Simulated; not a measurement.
# Charge state 0 of Zn_S in ZnS (F-43m), part 2 of 2

How does the lattice of ZnS (F-43m) respond to Zn_S at charge 0, and which states lie at the filling edge? The model is a cell of 54 host atoms with 1 S taken out and 1 Zn put in.

Plane-wave PAW DFT, r2SCAN and PBEsol; relaxation and single points of a defect supercell.

So far: The starting structure; Geometry, r2SCAN.

### 3. Single point on the relaxed structure

Level of this step: plane-wave PAW DFT, r2SCAN; single point of a neutral defect supercell on the structure relaxed with r2SCAN; PAW set soft_1.

The relaxed structure is kept and the sampling changed to a 2×2×2 shifted mesh. This run also reports how far each state near the gap is spread.

The sampling is now a 2×2×2 shifted mesh.

The input, q0.point/input.yaml:

```yaml
crystal:
  checkpoint: "../q0.relax.run"
  host: checkpoint
basis:
  ecutwfc: 500
  xc_grid: 2
hamiltonian:
  xc: r2scan
  pseudopotentials: { kind: paw, paw: { folder: soft_1 } }
kpoints:
  mp_grid: { grid: [2, 2, 2], shift: [0.5, 0.5, 0.5] }
scf:
  occupations: { method: fermi_dirac, width: 0.01 }
  max_iter: 80
output:
  forces: true
  eigenvalues: true
  charged_corrections:
    epsilon: 6.09
    static_epsilon: 9.21
    defect_position: [0.25, 0.583333, 0.583333]
  eigenstates: { localisation: true }
  populations: true
  band_densities: [{ bands: [v1, v1] }, { bands: [c1, c1] }]
  write_density: true
  write_potential: true
  volumetric_format: npy
checkpoint:
  read: "../q0.relax.run"
  write: "../q0.point.run"
  compress: false
  write_wavefunctions: false
  write_every: 100000
```

The run is started by

```console
dft run input.yaml --threads 4 --pin off --max-ram 15073MiB --backend cpu --events-out ev --progress --plain --runs-dir out
```

Numbers of over 12 decimals in the logs are rounded to 6 here.

The program printed:

```text
[...]
crystal.checkpoint: the structure is that of <dir>, a `relax` run, at its step 11: its result, under r2scan at a charge of 0 e; 54 atoms read, 0 with a starting moment; crystal.structure_sha256 for this input is
[...]
Crystal: 54 atoms, lattice volume = 1057.178 Å³
Basis set: ecut = 500 eV, 26813 PW (Γ), exchange–correlation on 180×180×180 points (8 copies of the dense FFT grid, shifted against one another)
Bands: 300, of which v1, the nominal top of the filled ones, is band 246 counted from 1 (245 counted from 0)
Symmetry: 1 space group operations
[...]
k-points: 4 of 8 (time reversal used)
[...]
Stability of the state it starts from, as read at its close in the unpolarized treatment: not read negative (Ritz values of 1 − χ₀K, real part plus size of imaginary part, from 1.0 to 2.2, by its mixing steps under no symmetry)
[...]
SCF iter   9: F=-116717.756380 eV  HF=-116717.756380 eV  |F-HF|=1.31e-8  |Δ(HF+E_count)|=   2.31e-8  Δρ=1.66e-6  dr2=3.56e-8  dr2_τ=7.26e-10  ethr=2.03e-11  ⟨swp⟩=21.8  Hψ=12619  notcnv=0
SCF 1 converged in 9 iterations: F = -116717.756380 eV  dr2 = 3.56e-8
[...]
SCF converged after 9 iterations
Free energy (F): -116717.756380 eV
[...]
Internal energy: -116717.756380 eV  (E = F + TS)
E sigma→0 (E₀):  -116717.756380 eV
Fermi energy:    7.395339 eV
[...]
--- Forces (eV/Å), atoms counted from 1 ---
  atom   1  Zn     0.02959189     0.02694479     0.02676686
  atom   2  S     -0.02688177    -0.01585169    -0.04019404
  [... 5 atoms left out ...]
  atom   8  S     -0.05858441    -0.06201639    -0.07528662
  [... 1 atom left out ...]
  atom  10  Zn    -0.13237177    -0.13162107    -0.02906065
  [... 1 atom left out ...]
  atom  12  S     -0.07282549    -0.07407613     0.01290180
  [... 4 atoms left out ...]
  atom  17  Zn     0.08012299     0.08947463    -0.03649271
  [... 4 atoms left out ...]
  atom  22  S     -0.01382189     0.01898679    -0.00872611
  [... 6 atoms left out ...]
  atom  29  Zn     0.09171223     0.08270579    -0.03688203
  [... 3 atoms left out ...]
  atom  33  Zn     0.08584924     0.08258295     0.04988777
  [... 1 atom left out ...]
  atom  35  Zn     0.10248663     0.10342234     0.12355894
  [... 12 atoms left out ...]
  atom  48  S     -0.03996331    -0.02528858    -0.06014683
  [... 3 atoms left out ...]
  atom  52  S      0.01362509    -0.01946495    -0.01264171
  [... 2 atoms left out ...]
  max |Σ_I F_I| component: 3.53e-4 eV/Å
--- Band table (eV) ---
[...]
[... further k-points left out ...]
--- Löwdin populations: 54 sites ---
  site symbol       q [e]
     0     Zn     10.6755
     1      S      7.1327
  [... 5 atoms left out ...]
     7      S      7.1264
  [... 1 atom left out ...]
     9     Zn     11.5363
  [... 1 atom left out ...]
    11      S      7.1326
  [... 4 atoms left out ...]
    16     Zn     10.9695
  [... 4 atoms left out ...]
    21      S      7.1313
  [... 6 atoms left out ...]
    28     Zn     10.9696
  [... 3 atoms left out ...]
    32     Zn     10.8302
  [... 1 atom left out ...]
    34     Zn     10.9174
  [... 12 atoms left out ...]
    47      S      7.1397
  [... 3 atoms left out ...]
    51      S      7.1313
  [... 2 atoms left out ...]
  spilling = 0.011693 (of n_electrons = 492.000000)
--- Band densities, each state counted as filled ---
  window                                       electrons  max residual (eV)  cut levels
  bands: [v1, v1]                               2.000000             2.5e-9           0
  bands: [c1, c1]                               2.000000             2.4e-4           0
```

Elapsed: 3.1 min, on 4 threads of Arm Neoverse V2, shared host; peak memory 7.2 GiB; 11 min of CPU time.

The column dr2 measures how far the density is from self-consistency, as an energy; F and HF (Harris–Foulkes) agree once it is small.

Under r2SCAN at a 2×2×2 shifted mesh the largest force component on this structure is 0.13 eV/Å, so it isn't at rest in these settings.

States next to the filling edge at the first k-point, on the run's own zero (eigenstates.tsv). The participation number counts the atoms that a state is spread over, of 54; bands count from 0.

| spin | band | energy (eV) | occupation | participation | largest share on | share |
| --- | --- | --- | --- | --- | --- | --- |
| both | 240 | 5.032 | 2.00 | 40.5 | S22 | 0.04 |
| both | 241 | 5.051 | 2.00 | 37.6 | S38 | 0.05 |
| both | 242 | 5.082 | 2.00 | 36.5 | S22 | 0.05 |
| both | 243 | 5.430 | 2.00 | 36.3 | S54 | 0.04 |
| both | 244 | 5.433 | 2.00 | 36.4 | S24 | 0.05 |
| both | 245 | 6.914 | 2.00 | 9.9 | Zn10 | 0.21 |
| both | 246 | 8.079 | 0.00 | 7.5 | Zn10 | 0.27 |
| both | 247 | 8.559 | 0.00 | 6.9 | Zn10 | 0.29 |
| both | 248 | 8.864 | 0.00 | 50.7 | Zn39 | 0.03 |
| both | 249 | 9.471 | 0.00 | 46.6 | Zn41 | 0.04 |
| both | 250 | 9.548 | 0.00 | 40.6 | Zn17 | 0.07 |

Under r2SCAN at the first k-point of a 2×2×2 shifted mesh, the highest filled state is spread over 10 of 54 atoms, and the lowest empty one, 1.16 eV above it, is spread over 8 of 54 atoms.

Löwdin populations of the atoms near the centre, and their excess over far atoms of the same element, which can also hold differences between inequivalent host sites (the log counts sites from 0):

| atom | distance from the centre (Å) | electrons | excess |
| --- | --- | --- | --- |
| Zn10 | 0.16 | 11.536 | 0.860 |
| Zn17 | 2.29 | 10.970 | 0.293 |
| Zn29 | 2.29 | 10.970 | 0.293 |
| Zn35 | 2.49 | 10.917 | 0.241 |
| Zn33 | 2.51 | 10.830 | 0.154 |
| S52 | 3.60 | 7.131 | -0.002 |
| S22 | 3.61 | 7.131 | -0.002 |
| S8 | 3.66 | 7.126 | -0.007 |

Smooth density of the highest filled band in the ac plane at fractional y = 0.583, through the centre, with atoms of S and Zn within 0.45 Å of it.

Ten steps, logarithmic in the rise over the least value, from '0' (0.00 Å⁻³) to '9' (0.10 Å⁻³), each cell a mean:
```
00000012332110001111001123566410
21000121222100001100100001233244
42000133211000000110000000125676
42100113332100000000000000124566
22221100111110000000000000012332
56654311122100110000110000011101
78777531345431111101211110122201
89788752367764124322332232234422
57789865358876425644554344545663
35788868987987525764776445675676
42466765787988643675576534577467
42134553137888642355245432355425
21112221246887642123202222123211
00000110246776542101100111011110
00000110124565431111000000000000
00000111112344323442100000000000
00000112210122125664200000011110
00000011111000025663121000011011
00000011211100013443654210001100
00000001111000001124665421000111
00000001111000000002455432110000
00000011111000000001234433321100
00000111111100000000122344443210
00000112221110000000011234665410
```
Columns run along a (11.4 Å), rows up along c (11.4 Å). Atoms in or near the plane, at fractional coordinates: S at (0.26, 0.26), Zn at (0.26, 0.58), S at (0.26, 0.90), Zn at (0.01, 0.69), S at (0.60, 0.25), S at (0.60, 0.58), S at (0.58, 0.92), S at (0.93, 0.24), S at (0.91, 0.58), S at (0.92, 0.93).

Smooth density of the lowest empty band in the ac plane at fractional y = 0.583, through the centre, with atoms of S and Zn within 0.45 Å of it.

Values in units of 1e-2 Å⁻³, 13 rows by 16 columns, each cell a mean:
```
0.0 0.0 0.1 0.9 1.7 0.7 0.3 0.0 0.1 0.1 0.1 0.1 0.1 0.3 0.3 0.2
0.2 0.1 0.1 1.2 2.1 1.3 0.1 0.0 0.1 0.1 0.1 0.1 0.0 0.1 0.6 0.7
0.3 0.6 0.8 0.8 1.0 0.9 0.2 0.0 0.0 0.0 0.0 0.0 0.0 0.0 0.1 0.1
1.6 1.4 2.5 4.3 4.5 2.8 0.8 0.1 0.1 0.0 0.1 0.1 0.0 0.0 0.0 0.3
1.0 1.3 1.8 3.2 6.8 6.7 3.4 0.5 0.6 0.3 0.3 0.2 0.2 0.2 0.4 0.2
0.2 0.9 2.0 3.2 9.3 1.9 2.2 0.7 0.5 0.7 0.9 0.6 0.2 0.4 0.3 0.5
0.1 0.2 1.1 4.0 6.4 4.6 1.4 0.3 0.1 0.3 0.1 0.3 0.2 0.1 0.1 0.1
0.0 0.0 0.2 0.9 4.0 6.9 4.2 0.8 0.0 0.0 0.0 0.1 0.1 0.0 0.0 0.0
0.0 0.0 0.2 1.3 1.3 1.7 2.3 0.7 0.4 0.4 0.0 0.0 0.1 0.0 0.0 0.0
0.0 0.1 0.2 0.8 1.9 1.5 0.2 0.1 1.1 0.8 0.3 0.1 0.1 0.1 0.1 0.1
0.0 0.1 0.3 1.3 1.9 0.6 0.2 0.1 0.2 0.2 1.1 0.7 0.2 0.0 0.1 0.1
0.0 0.1 0.3 0.8 1.4 0.9 0.2 0.0 0.0 0.0 0.3 0.6 0.3 0.1 0.0 0.0
0.0 0.1 0.3 1.1 1.4 1.0 0.4 0.0 0.0 0.0 0.1 0.2 0.3 0.3 0.1 0.0
```
Columns run along a (11.4 Å), rows up along c (11.4 Å). Atoms in or near the plane, at fractional coordinates: S at (0.26, 0.26), Zn at (0.26, 0.58), S at (0.26, 0.90), Zn at (0.01, 0.69), S at (0.60, 0.25), S at (0.60, 0.58), S at (0.58, 0.92), S at (0.93, 0.24), S at (0.91, 0.58), S at (0.92, 0.93).

Valence density in the ac plane at fractional y = 0.583, through the centre, with atoms of S and Zn within 0.45 Å of it. It is the smooth field of the valence electrons, not physical close to the nuclei.

Values in e/Å³, 13 rows by 16 columns, each cell a mean:
```
 0  0  0  1  1  0  0  0  1  1  1  0  0  1  1  1
 0  0  0  1  1  1  0  0  1  1  1  0  0  0  1  1
 0  0  0  0  0  0  0  0  0  0  0  0  0  0  0  1
10  1  0  0  0  0  0  0  0  0  0  0  0  0  0  2
 5  1  0  2  3  0  0  0  1  1  1  0  0  1  1  1
 0  0  0  3 16  1  0  0  1  1  1  0  0  1  1  1
 0  0  0  0  1  0  0  0  0  1  1  0  0  0  1  1
 0  0  0  0  0  0  0  0  0  0  0  0  0  0  0  0
 1  0  0  1  1  0  0  0  1  1  0  1  0  0  1  0
 0  0  0  1  1  1  0  0  1  1  1  0  0  1  1  1
 1  0  0  0  1  1  0  0  0  1  1  0  0  0  1  1
 0  0  0  0  0  0  0  0  0  0  0  0  0  0  0  0
 1  0  0  0  0  1  0  0  0  0  0  1  0  0  0  0
```
Columns run along a (11.4 Å), rows up along c (11.4 Å). Atoms in or near the plane, at fractional coordinates: S at (0.26, 0.26), Zn at (0.26, 0.58), S at (0.26, 0.90), Zn at (0.01, 0.69), S at (0.60, 0.25), S at (0.60, 0.58), S at (0.58, 0.92), S at (0.93, 0.24), S at (0.91, 0.58), S at (0.92, 0.93).

### 4. Single point on the relaxed structure, PBEsol

PBEsol on the same structure is run to see how far the result rests on the functional, though not on the errors that semilocal functionals share.

The input, q0.pbesol/input.yaml:

```yaml
crystal:
  checkpoint: "../q0.relax.run"
  host: checkpoint
basis:
  ecutwfc: 420
  xc_grid: 2
hamiltonian:
  xc: pbesol
  pseudopotentials: { kind: paw, paw: { folder: soft_1 }, xc_functional: pbe }
kpoints:
  mp_grid: { grid: [2, 2, 2], shift: [0.5, 0.5, 0.5] }
scf:
  occupations: { method: fermi_dirac, width: 0.01 }
  max_iter: 80
output:
  forces: true
  eigenvalues: true
  charged_corrections:
    epsilon: 6.09
    static_epsilon: 9.21
    defect_position: [0.25, 0.583333, 0.583333]
checkpoint:
  write: "../q0.pbesol.run"
  compress: false
  write_wavefunctions: false
  write_every: 100000
```

The program printed:

```text
[...]
Crystal: 54 atoms, lattice volume = 1057.178 Å³
Basis set: ecut = 420 eV, 20539 PW (Γ), exchange–correlation on 160×160×160 points (8 copies of the dense FFT grid, shifted against one another)
Bands: 300, of which v1, the nominal top of the filled ones, is band 246 counted from 1 (245 counted from 0)
Symmetry: 1 space group operations
[...]
k-points: 4 of 8 (time reversal used)
[...]
SCF iter   1: F=—  HF=-114915.297265 eV  |F-HF|=—  |Δ(HF+E_count)|=         —  Δρ=3.72e-2  dr2=1.33e1  ethr=3.10e-3  ⟨swp⟩=6.8  Hψ=5647  notcnv=0  defer=112
[...]
SCF iter   5: F=—  HF=-114911.889986 eV  |F-HF|=—  |Δ(HF+E_count)|=   1.09e-2  Δρ=5.64e-4  dr2=4.45e-3  ethr=1.80e-5  ⟨swp⟩=3.2  Hψ=1934  notcnv=0  defer=132
[...]
--- Forces (eV/Å), atoms counted from 1 ---
  atom   1  Zn     0.03100958     0.02498723     0.02874840
  atom   2  S     -0.02760209    -0.01228298    -0.04752661
  [... 5 atoms left out ...]
  atom   8  S     -0.06952761    -0.07255609    -0.07477140
  [... 1 atom left out ...]
  atom  10  Zn    -0.13380878    -0.13317633    -0.00865871
  [... 1 atom left out ...]
  atom  12  S     -0.06350062    -0.06470929     0.00825597
  [... 4 atoms left out ...]
  atom  17  Zn     0.10336484     0.06368340    -0.05881611
  [... 4 atoms left out ...]
  atom  22  S     -0.02335177     0.02806481    -0.00531128
  [... 6 atoms left out ...]
  atom  29  Zn     0.06591488     0.10589210    -0.05922947
  [... 3 atoms left out ...]
  atom  33  Zn     0.04293827     0.03974401     0.04281391
  [... 1 atom left out ...]
  atom  35  Zn     0.15165196     0.15256544     0.13691929
  [... 12 atoms left out ...]
  atom  48  S     -0.03871563    -0.01295515    -0.05939844
  [... 3 atoms left out ...]
  atom  52  S      0.02306572    -0.02866561    -0.00897445
  [... 2 atoms left out ...]
  max |Σ_I F_I| component: 7.62e-6 eV/Å
--- Band table (eV) ---
[...]
[... further k-points left out ...]
[key lines of the parts left out:]
SCF converged after 12 iterations
Free energy (F): -114911.893318 eV
Fermi energy:    7.306609 eV
```

Wall time 92 s (4 threads); peak memory 5.2 GiB; 6.1 min of CPU time.

Under PBEsol at a 2×2×2 shifted mesh the largest force component on this structure is 0.15 eV/Å, so it isn't at rest in these settings. Filled and empty levels lie 0.74 eV apart.

### 5. Summary of results

```
charge                                                                 : 0
total moment                                                           : none, the run has no spin polarisation
energy gained in the first finished relaxation of this state as set up : 1.49 eV, from the randomly displaced start
largest displacement from the ideal sites (r2SCAN)                     : 0.60 Å
neighbours of Zn10 (r2SCAN)                                            : Zn 2.34, Zn 2.40, Zn 2.40, Zn 2.48, S 3.61, S 3.61, S 3.61 Å
move of Zn10 off its site                                              : 0.16 Å
highest filled state at the first k-point                              : spread over 10 of 54 atoms
lowest empty state at the first k-point                                : 1.16 eV above it, spread over 8 of 54 atoms
```

In words: At charge 0 the cell relaxes by 1.49 eV from its start (a figure that depends in part on that start) in its first finished relaxation; after the last one (r2SCAN) atoms stand up to 0.60 Å from the ideal sites; at the first k-point the highest filled state is spread over 10 of 54 atoms and the lowest empty one lies 1.16 eV above it. place-levels (r2SCAN) holds charge 0 at 0 μB, and puts (+1/0) at 1.61 eV and (0/−1) at 2.32 eV above the valence top, with a gap of 2.70 eV. The energy fell by 1.487 eV from the randomly displaced start; against the sites as typed, Zn17 ends farthest off, by 0.60 Å, once the mean shift is taken out. Under r2SCAN at a 2×2×2 shifted mesh the largest force component on this structure is 0.13 eV/Å, so it isn't at rest in these settings. Keep in mind: r2SCAN makes the gap too small and tends to spread out bound carriers; force components of up to 0.13 eV/Å remain in a run at the final settings.

[Logs are printed without paths, hosts, clocks, repeated set-up lines and the standing remarks that a program may print on its own settings, such as how far it seeks lower states.]

[Hosts, paths, dates, database ids (printed as entryN), source tags and the programs' standing remarks are cut or masked in the printed files.]

[A defect's name tells the site on which it was built; relaxed atoms can leave that site.]

[For some hosts the program warned that the k-mesh of the response run may be too coarse for force constants and the static dielectric constant; such warnings are not shown here.]
